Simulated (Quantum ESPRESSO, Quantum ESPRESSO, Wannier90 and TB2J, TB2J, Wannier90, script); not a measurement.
# CrTe2: a test of exchange couplings that could not be completed

Aim: exchange couplings of CrTe2 from a Wannier model, and a test of them on the energies of other orders.

Main program and level: Quantum ESPRESSO, Wannier90 and TB2J; PBE with U = 3.5 eV on Cr, plane waves, collinear spins.

Most raw output is cut from this account.

## Step 1: The structure

Symmetry: P-3m1, No. 164, trigonal system. Conventional cell: a = 3.863 Å, b = 3.863 Å, c = 6.200 Å, α = 90.00°, β = 90.00°, γ = 120.00°. Cr has 6 Te at 2.71 Å nearest. Nearest to Te lie 3 Cr at 2.71 Å. Farther neighbours and most contacts between anions are not listed.

As a file:

```cif
data_structure
_symmetry_space_group_name_H-M 'P 1'
_symmetry_Int_Tables_number 1
_cell_length_a 3.8633
_cell_length_b 3.8633
_cell_length_c 6.1996
_cell_angle_alpha 90.000
_cell_angle_beta 90.000
_cell_angle_gamma 120.000
_cell_volume 80.13
loop_
_atom_site_label
_atom_site_type_symbol
_atom_site_fract_x
_atom_site_fract_y
_atom_site_fract_z
_atom_site_occupancy
Cr1 Cr 0.00000 0.00000 0.50000 1
Te2 Te 0.33333 0.66667 0.25212 1
Te3 Te 0.66667 0.33333 0.74788 1
```

The cell is taken from the Materials Project. The cell comes from a database of computed structures and need not be a phase that has been made.

## Step 2: The magnetic state

Isotropic couplings come from the two spin channels of a collinear state, so this run has no spin–orbit coupling. It also sets the energy scale for the windows.

Starting order: parallel moments.

The input, scf.in:

```
&control
  calculation = 'scf', prefix = 'w', outdir = './tmp', pseudo_dir = './pseudo'
/
&system
  ibrav = 0, nat = 3, ntyp = 2
  ecutwfc = 71
  occupations = 'smearing', smearing = 'fd', degauss = 0.003675
  nbnd = 31
  nspin = 2
  starting_magnetization(1) = 0.321
/
&electrons
  conv_thr = 1e-09, mixing_beta = 0.4, mixing_mode = 'plain', electron_maxstep = 100
/
CELL_PARAMETERS angstrom
 3.86325959 0.00000000 0.00000000
 -1.93162980 3.34568095 0.00000000
 0.00000000 0.00000000 6.19955321
ATOMIC_SPECIES
 Cr 1.0 Cr.upf
 Te 1.0 Te.upf
ATOMIC_POSITIONS crystal
 Cr 0.00000000 0.00000000 0.50000000
 Te 0.33333333 0.66666667 0.25212453
 Te 0.66666667 0.33333333 0.74787547
K_POINTS automatic
 5 5 3 0 0 0
HUBBARD ortho-atomic
 U Cr-3d 3.5
```

The run is started by

```sh
$ OMP_NUM_THREADS=1 mpirun -n 4 pw.x -nk 4 -in scf.in > scf.out
```

Run time: 20 s. Hardware: 4 MPI ranks of Arm Neoverse V1, shared host; 79 s of CPU time.

Read from the output:

- Fermi energy: 9.869 eV
- magnetization: 2.76 μB
- absolute magnetization: 4.63 μB

Spin moment in the sphere by atom:

```csv
atom,spin moment in the sphere (μB)
Cr1,3.39
Te2,-0.27
Te3,-0.27
```

The run ends ferromagnetic, in the typed pattern.

## Step 3: States on the Wannier mesh

This interface needs every point of a uniform mesh, without symmetry, and many empty states for the outer window.

The input, nscf.in:

```
&control
  calculation = 'nscf', prefix = 'w', outdir = './tmp', pseudo_dir = './pseudo', verbosity = 'low'
/
&system
  ibrav = 0, nat = 3, ntyp = 2
  ecutwfc = 71
  occupations = 'smearing', smearing = 'fd', degauss = 0.003675
  nbnd = 37
  nspin = 2
  starting_magnetization(1) = 0.321
  nosym = .true., noinv = .true.
/
&electrons
  conv_thr = 1e-09, mixing_beta = 0.4, mixing_mode = 'plain', electron_maxstep = 100, diago_full_acc = .true.
/
CELL_PARAMETERS angstrom
 3.86325959 0.00000000 0.00000000
 -1.93162980 3.34568095 0.00000000
 0.00000000 0.00000000 6.19955321
ATOMIC_SPECIES
 Cr 1.0 Cr.upf
 Te 1.0 Te.upf
ATOMIC_POSITIONS crystal
 Cr 0.00000000 0.00000000 0.50000000
 Te 0.33333333 0.66666667 0.25212453
 Te 0.66666667 0.33333333 0.74787547
K_POINTS crystal
48
 0.0000000000 0.0000000000 0.0000000000 0.02083333
 0.0000000000 0.0000000000 0.3333333333 0.02083333
 0.0000000000 0.0000000000 0.6666666667 0.02083333
 ... (the rest of the uniform mesh)
HUBBARD ortho-atomic
 U Cr-3d 3.5
```

The run is started by

```sh
$ OMP_NUM_THREADS=1 mpirun -n 4 pw.x -nk 4 -in nscf.in > nscf.out
```

It took 56 s on 4 MPI ranks.

## Step 4: The interface to Wannier90, spin up

Overlaps and projections are written for Wannier90; the same call with spin_component = 'down' serves the other channel.

The input, pw2wan.in:

```
&inputpp
  outdir = './tmp', prefix = 'w', seedname = 'w_up'
  write_mmn = .true., write_amn = .true., spin_component = 'up'
/
```

The run is started by

```sh
$ OMP_NUM_THREADS=1 mpirun -n 4 pw2wannier90.x -in pw2wan.in > pw2wannier90_up.out
```

It took 13 s on 4 MPI ranks; 53 s of CPU time.

## Step 5: Wannier90, spin up

The subspace is chosen for smoothness across the zone with the frozen states kept; with no localisation steps the functions are the projections of the trial orbitals on that subspace.

The input, w_up.win:

```
num_wann = 14
num_bands = 23
exclude_bands = 1-14
dis_win_max = 21.05
dis_froz_max = 11.87
dis_num_iter = 200
dis_conv_tol = 1e-7
dis_mix_ratio = 0.8
num_iter = 0
conv_tol = 1e-6
conv_window = 4
num_print_cycles = 50
guiding_centres = true
write_hr = true
write_xyz = true
begin projections
f=0.000000,0.000000,0.500000:s;d
f=0.333333,0.666667,0.252125:s;p
f=0.666667,0.333333,0.747875:s;p
end projections
begin unit_cell_cart
ang
 3.86325959 0.00000000 0.00000000
 -1.93162980 3.34568095 0.00000000
 0.00000000 0.00000000 6.19955321
end unit_cell_cart
begin atoms_frac
Cr 0.00000000 0.00000000 0.50000000
Te 0.33333333 0.66666667 0.25212453
Te 0.66666667 0.33333333 0.74787547
end atoms_frac
mp_grid = 4 4 3
begin kpoints
 0.0000000000 0.0000000000 0.0000000000
 0.0000000000 0.0000000000 0.3333333333
 0.0000000000 0.0000000000 0.6666666667
 ... (the rest of the uniform mesh)
end kpoints
```

The run is started by

```sh
$ OMP_NUM_THREADS=1 mpirun -n 4 wannier90.x w_up > wannier90_up.out
```

Wannier90's subspace iteration was stopped at its cap, which is common practice; the check of the interpolation is the first test of the model.

This step gave:

```yaml
gauge_invariant_spread: 17.76 Å²
diagonal_spread: 0.06792 Å²
off_diagonal_spread: 8.414 Å²
total_spread: 26.24 Å²
```

Interpolated by postw90 (geninterp) along a path through the zone, the model misses the run's bands near the Fermi energy by 73 meV r.m.s. (257 meV at most).

## Step 6: Wannier90, spin down

w_dn.win is the same file as w_up.win; the overlaps are those of the other spin channel.

The run is started by

```sh
$ OMP_NUM_THREADS=1 mpirun -n 4 wannier90.x w_dn > wannier90_dn.out
```

Wannier90's subspace iteration was stopped at its cap, which is common practice; the check of the interpolation is the first test of the model.

Read from the output:

```
gauge-invariant spread : 17.77 Å²
diagonal spread        : 0.1227 Å²
off-diagonal spread    : 8.667 Å²
total spread           : 26.56 Å²
```

Interpolated by postw90 (geninterp) along a path through the zone, the model misses the run's bands near the Fermi energy by 32 meV r.m.s. (176 meV at most).

## Step 7: Couplings by TB2J

The run is started by

```sh
$ OMP_NUM_THREADS=1 wann2J.py --posfile POSCAR --efermi 9.8686 --kmesh 7 7 5 --elements Cr --prefix_up w_up --prefix_down w_dn --emin -13.5 --nz 60 --rcut 8 --np 1 --output_path TB2J_results > tb2j.out
```

The first shells as TB2J gives them (meV; mean, least and largest), not tested:

```csv
pair,distance (Å),pairs,mean,least,largest
Cr-Cr,3.863,6,9.24,9.00,9.37
Cr-Cr,6.200,2,0.506,0.506,0.506
Cr-Cr,6.691,6,1.42,1.23,1.54
Cr-Cr,7.305,12,-0.291,-0.319,-0.243
```

## Step 8: Order ferro +

The input, order.in:

```
&control
  calculation = 'scf', prefix = 'w', outdir = './tmp', pseudo_dir = './pseudo'
/
&system
  ibrav = 0, nat = 3, ntyp = 2
  ecutwfc = 71
  occupations = 'smearing', smearing = 'fd', degauss = 0.003675
  nspin = 2
  starting_magnetization(1) = 0.321
/
&electrons
  conv_thr = 1e-07, mixing_beta = 0.25, mixing_mode = 'local-TF', electron_maxstep = 100
/
CELL_PARAMETERS angstrom
 3.86325959 0.00000000 0.00000000
 -1.93162980 3.34568095 0.00000000
 0.00000000 0.00000000 6.19955321
ATOMIC_SPECIES
 Cr 1.0 Cr.upf
 Te 1.0 Te.upf
ATOMIC_POSITIONS crystal
 Cr 0.00000000 0.00000000 0.50000000
 Te 0.33333333 0.66666667 0.25212453
 Te 0.66666667 0.33333333 0.74787547
K_POINTS automatic
 9 9 5 0 0 0
HUBBARD ortho-atomic
 U Cr-3d 3.5
```

The run is started by

```sh
$ OMP_NUM_THREADS=1 mpirun -n 4 pw.x -nk 4 -in order.in > order.out
```

Elapsed: 62 s, on 4 MPI ranks.

The run ends ferromagnetic, with a largest moment of 3.40 μB and 0.005 eV an atom from the first run.

## Step 9: Order antiferro q=(0,0,1/2) +−

The input, order.in:

```
&control
  calculation = 'scf', prefix = 'w', outdir = './tmp', pseudo_dir = './pseudo'
/
&system
  ibrav = 0, nat = 6, ntyp = 3
  ecutwfc = 71
  occupations = 'smearing', smearing = 'fd', degauss = 0.003675
  nspin = 2
  starting_magnetization(1) = 0.321
  starting_magnetization(2) = -0.321
/
&electrons
  conv_thr = 1e-07, mixing_beta = 0.25, mixing_mode = 'local-TF', electron_maxstep = 100
/
CELL_PARAMETERS angstrom
 3.86325959 0.00000000 0.00000000
 -1.93162980 3.34568095 0.00000000
 0.00000000 0.00000000 12.39910642
ATOMIC_SPECIES
 Cr1 1.0 Cr.upf
 Cr2 1.0 Cr.upf
 Te 1.0 Te.upf
ATOMIC_POSITIONS crystal
 Cr1 0.00000000 0.00000000 0.25000000
 Cr2 0.00000000 0.00000000 0.75000000
 Te 0.33333333 0.66666667 0.12606227
 Te 0.33333333 0.66666667 0.62606226
 Te 0.66666667 0.33333333 0.37393773
 Te 0.66666667 0.33333333 0.87393774
K_POINTS automatic
 9 9 3 0 0 0
HUBBARD ortho-atomic
 U Cr1-3d 3.5
 U Cr2-3d 3.5
```

It took 3.2 min on 4 MPI ranks.

The run ends antiferromagnetic, with a largest moment of 3.45 μB and -0.007 eV an atom from the first run.

## Step 10: Order antiferro q=(0,1/2,1/2) +−

This run holds the same structure in another cell (b 3.863 → 7.727 Å, c 12.399 → 7.305 Å, α 90.0 → 58.1°, β 90.0 → 105.3°).

The input, order.in:

```
&control
  calculation = 'scf', prefix = 'w', outdir = './tmp', pseudo_dir = './pseudo'
/
&system
  ibrav = 0, nat = 6, ntyp = 3
  ecutwfc = 71
  occupations = 'smearing', smearing = 'fd', degauss = 0.003675
  nspin = 2
  starting_magnetization(1) = 0.321
  starting_magnetization(2) = -0.321
/
&electrons
  conv_thr = 1e-07, mixing_beta = 0.25, mixing_mode = 'local-TF', electron_maxstep = 100
/
CELL_PARAMETERS angstrom
 3.86325959 0.00000000 0.00000000
 -3.86325959 6.69136189 0.00000000
 -1.93162980 3.34568095 6.19955321
ATOMIC_SPECIES
 Cr1 1.0 Cr.upf
 Cr2 1.0 Cr.upf
 Te 1.0 Te.upf
ATOMIC_POSITIONS crystal
 Cr1 0.00000000 0.75000000 0.50000000
 Cr2 0.00000000 0.25000000 0.50000000
 Te 0.33333333 0.20727107 0.25212453
 Te 0.33333333 0.70727107 0.25212453
 Te 0.66666667 0.79272893 0.74787547
 Te 0.66666667 0.29272893 0.74787547
K_POINTS automatic
 10 5 10 0 0 0
HUBBARD ortho-atomic
 U Cr1-3d 3.5
 U Cr2-3d 3.5
```

Elapsed: 17 min, on 4 MPI ranks; 70 min of CPU time.

The run ends antiferromagnetic, with a largest moment of 3.36 μB and 0.036 eV an atom from the first run.

## Step 11: Summary of results

| Property | Result |
| --- | --- |
| test of the couplings | not completed |

The Wannier model misses the run's bands near the Fermi energy by more than the limits of 50 meV r.m.s. or 400 meV, so its couplings aren't tested.

[Logs and program files are shortened in this print: banners, set-up blocks, solver, clock and traceback lines can be left out without a mark of their own.]

[Logs are printed without paths, hosts, clocks, repeated set-up lines and the standing remarks that a program may print on its own settings, such as how far it seeks lower states.]

[Hosts, paths, dates, database ids (printed as entryN), source tags and the programs' standing remarks are cut or masked in the printed files.]

[Where a cell is said to come from a database of computed structures, the database is the Materials Project.]

[Lattice constants of own cells that a recipe calls measured were typed without a cited source.]

[This study's Quantum ESPRESSO runs used version 7.5.]
